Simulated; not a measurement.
# Collinear magnetic orders of Mn2B, part 2 of 2

Does Mn2B prefer parallel or opposed moments?

Plane-wave spin-polarised DFT; first run at LDA; each input names its own settings.

So far. Step 2 (Order 1, typed as ferro ++++): The run ends non-magnetic by the rule used here (no moment over 0.15 μB; the largest is 0.000). Step 3 (Order 2, typed as antiferro ++−−): The run ends antiferromagnetic, with moments up to 0.539 μB, 0.978 meV an atom below the first run in free energy.

## Step 5: Run 4 (antiferro q=(1/2,1/2,1/2) +−−+−++−)

Level of this step: LDA; plane-wave spin-polarised DFT, collinear, default PAW files, self-consistent single point.

Wavevectors q are in fractions of the reciprocal vectors of the first cell as typed.

The cell is doubled to 12 atoms to hold this order.

File input.yaml:

```yaml
crystal:
  lattice:
    - [-5.148, 5.148, 4.208]
    - [0.0, 0.0, 4.208]
    - [0.0, 5.148, 0.0]
  atoms:
    - { symbol: Mn, position: [0.837, 0.163, 0.826], spin: 3.5 }
    - { symbol: Mn, position: [0.337, 0.163, 0.826], spin: -3.5 }
    - { symbol: Mn, position: [0.663, 0.337, 0.5], spin: -3.5 }
    - { symbol: Mn, position: [0.163, 0.337, 0.5], spin: 3.5 }
    - { symbol: Mn, position: [0.663, 0.837, 0.174], spin: -3.5 }
    - { symbol: Mn, position: [0.163, 0.837, 0.174], spin: 3.5 }
    - { symbol: Mn, position: [0.837, 0.663, 0.5], spin: 3.5 }
    - { symbol: Mn, position: [0.337, 0.663, 0.5], spin: -3.5 }
    - { symbol: B, position: [0.0, 0.25, 0.0] }
    - { symbol: B, position: [0.5, 0.25, 0.0] }
    - { symbol: B, position: [0.0, 0.75, 0.0] }
    - { symbol: B, position: [0.5, 0.75, 0.0] }
magnetization:
  spin_polarized: true
kpoints:
  mp_grid: { grid: [7, 14, 14] }
hamiltonian:
  xc: lda
scf:
  occupations: { method: fermi_dirac, width: 0.1 }
checkpoint:
  write: ground.run
  compress: false
  write_wavefunctions: false
  write_every: 100000
```

Command:

```
dft run input.yaml --threads 4 --pin off --max-ram 8192MiB --backend cpu --events-out ev --progress --plain --runs-dir out
```

Numbers of over 12 decimals in the logs are rounded to 6 here.

Output:

```text
Engine: dft, x86_64-unknown-linux-gnu
Pseudopotentials: kind: paw
Pseudopotential: Mn, paw, valence charge 15, recommended cutoff 420 eV (normal), Mn.paw
Pseudopotential: B, paw, valence charge 3, recommended cutoff 420 eV (normal), B.paw
Functional definition: SPW92
  exchange = slater_x
  correlation = pw_c
Crystal: 12 atoms, lattice volume = 111.520 Å³
Basis set: ecut = 420 eV, 2191 PW (Γ)
Bands: 96, of which v1, the nominal top of the filled ones, is band 66 counted from 1 (65 counted from 0)
Symmetry: 16 space group operations
[...]
Symmetry: 4 space group operations
k-points: 228 of 1372 (time reversal used)
[...]
Starting moments: Σ|m| = 28 μB on 8 of 12 sites; this step starts from the density that it was given
[...]
the translation (0.5, 0, 0) carries every atom to within crystal.symmetry.tolerance of an atom of its element with the starting moment reversed, but both spin channels are solved: the run starts from a saved state that isn't shown to keep it, or this solve from the single point that its walk made first
[...]
spin=Collinear: Kerker preconditioning applied to the charge; magnetization (m = ρ↑ − ρ↓) channel mixes plain (no charge-response kernel on spin).
```

Elapsed: 5 min, on 4 threads of Intel Xeon Platinum 8259CL at 2.50GHz (Skylake/Cascade Lake), shared host; peak memory 3.8 GiB.

The run was cut off at the time limit after its SCF loop had closed; no result of it is taken.

## Step 6: Order 5, typed as antiferro q=(1/2,1/2,1/2) +−+−+−−+

This order needs a doubled cell of 12 atoms.

input.yaml, the sections that differ from step 5:

```yaml
crystal:
  lattice:
    - [-5.148, 5.148, 4.208]
    - [0.0, 0.0, 4.208]
    - [0.0, 5.148, 0.0]
  atoms:
    - { symbol: Mn, position: [0.837, 0.163, 0.826], spin: 3.5 }
    - { symbol: Mn, position: [0.337, 0.163, 0.826], spin: -3.5 }
    - { symbol: Mn, position: [0.663, 0.337, 0.5], spin: 3.5 }
    - { symbol: Mn, position: [0.163, 0.337, 0.5], spin: -3.5 }
    - { symbol: Mn, position: [0.663, 0.837, 0.174], spin: 3.5 }
    - { symbol: Mn, position: [0.163, 0.837, 0.174], spin: -3.5 }
    - { symbol: Mn, position: [0.837, 0.663, 0.5], spin: -3.5 }
    - { symbol: Mn, position: [0.337, 0.663, 0.5], spin: 3.5 }
    - { symbol: B, position: [0.0, 0.25, 0.0] }
    - { symbol: B, position: [0.5, 0.25, 0.0] }
    - { symbol: B, position: [0.0, 0.75, 0.0] }
    - { symbol: B, position: [0.5, 0.75, 0.0] }
# magnetization, kpoints, hamiltonian, scf, checkpoint: as in step 5
```

Output:

```text
Engine: dft, x86_64-unknown-linux-gnu
Pseudopotentials: kind: paw
Pseudopotential: Mn, paw, valence charge 15, recommended cutoff 420 eV (normal), Mn.paw
Pseudopotential: B, paw, valence charge 3, recommended cutoff 420 eV (normal), B.paw
Functional definition: SPW92
  exchange = slater_x
  correlation = pw_c
Crystal: 12 atoms, lattice volume = 111.520 Å³
Basis set: ecut = 420 eV, 2191 PW (Γ)
Bands: 96, of which v1, the nominal top of the filled ones, is band 66 counted from 1 (65 counted from 0)
Symmetry: 4 space group operations
[...]
SCF iter  20: F=-31334.235209 eV  HF=-31334.235209 eV  |F-HF|=1.49e-10  |Δ(HF+E_count)|=  8.73e-11  Δρ=4.25e-7 (↑4.25e-7 ↓4.25e-7)  dr2=2.79e-10  dr2_m=1.18e-10  M=0.000 μB ∫|m|=0.000 μB  β_m=0.93  ethr=1.00e-12  ⟨swp⟩=2.0  Hψ=27320  notcnv=0  defer=1970
SCF iter  21: F=-31334.235209 eV  HF=-31334.235209 eV  |F-HF|=4.23e-9  |Δ(HF+E_count)|=  1.75e-10  Δρ=8.90e-7 (↑8.90e-7 ↓8.90e-7)  dr2=4.40e-9  dr2_m=4.78e-13  M=0.000 μB ∫|m|=0.000 μB  ethr=1.00e-12  ⟨swp⟩=1.0  Hψ=44688  notcnv=0
SCF 1 converged in 21 iterations: F = -31334.235209 eV  dr2 = 4.40e-9
[...]
```

The job ended after 5 min (4 threads; peak memory 2.9 GiB).

The run was cut off at the time limit after its SCF loop had closed; no result of it is taken.

## Step 7: Energies of the orders

Lowest of the starts tried; no proof of the ground state; «order kept» is no where a typed moment turned over or fell under 0.15 μB. Ranking, by row:

| typed order | final state | order kept | energy over the lowest (meV an atom) | energy (meV a magnetic atom) | largest moment (μB) | net moment (μB a cell) | atoms |
| --- | --- | --- | --- | --- | --- | --- | --- |
| antiferro ++-- | antiferromagnetic | yes | 0 | 0 | 0.539 | 0 | 6 |
| ferro ++++ | non-magnetic | no | 0.978 | 1.468 | 0 | 0 | 6 |

## Step 8: Summary of results

```json
{
 "lowest state found": "antiferromagnetic (typed antiferro ++−−)",
 "largest site moment in that state": "0.539 μB",
 "net moment a cell in that state": "0 μB",
 "next state": "non-magnetic, 1.47 meV a magnetic atom higher"
}
```

What this shows: Of the runs that finished, the antiferromagnetic state from the start «antiferro ++−−» lies lowest, with moments up to 0.539 μB, 1.5 meV a magnetic atom below the next, a non-magnetic state. That difference is the free energy gained by forming the moments at this smearing; at zero width it is larger. 1 of 2 starts lost or turned typed moments, so their energies belong to the state reached, not the one typed. Not in the ranking, since the run did not finish: «antiferro +−+−», «antiferro q=(1/2,1/2,1/2) +−−+−++−» and «antiferro q=(1/2,1/2,1/2) +−+−+−−+». These are free energies at a smearing of 0.1 eV.

What this leaves open: Only free energies at a smearing of 0.1 eV are compared; with states at the Fermi level the differences shift at zero width. Only the starts of this study were tried, which is no proof of the ground state: further patterns and wavevectors are not in the ranking. The cell is a database entry; whether it is the phase that this substance takes at low temperature was not checked, so the results belong to this structure alone.

[Logs and program files are shortened in this print: banners, set-up blocks, solver, clock and traceback lines can be left out without a mark of their own.]

[Logs are printed without paths, hosts, clocks, repeated set-up lines and the standing remarks that a program may print on its own settings, such as how far it seeks lower states.]

[Hosts, paths, dates, database ids (printed as entryN), source tags and the programs' standing remarks are cut or masked in the printed files.]

[Where a cell is said to come from a database of computed structures, the database is the Materials Project.]
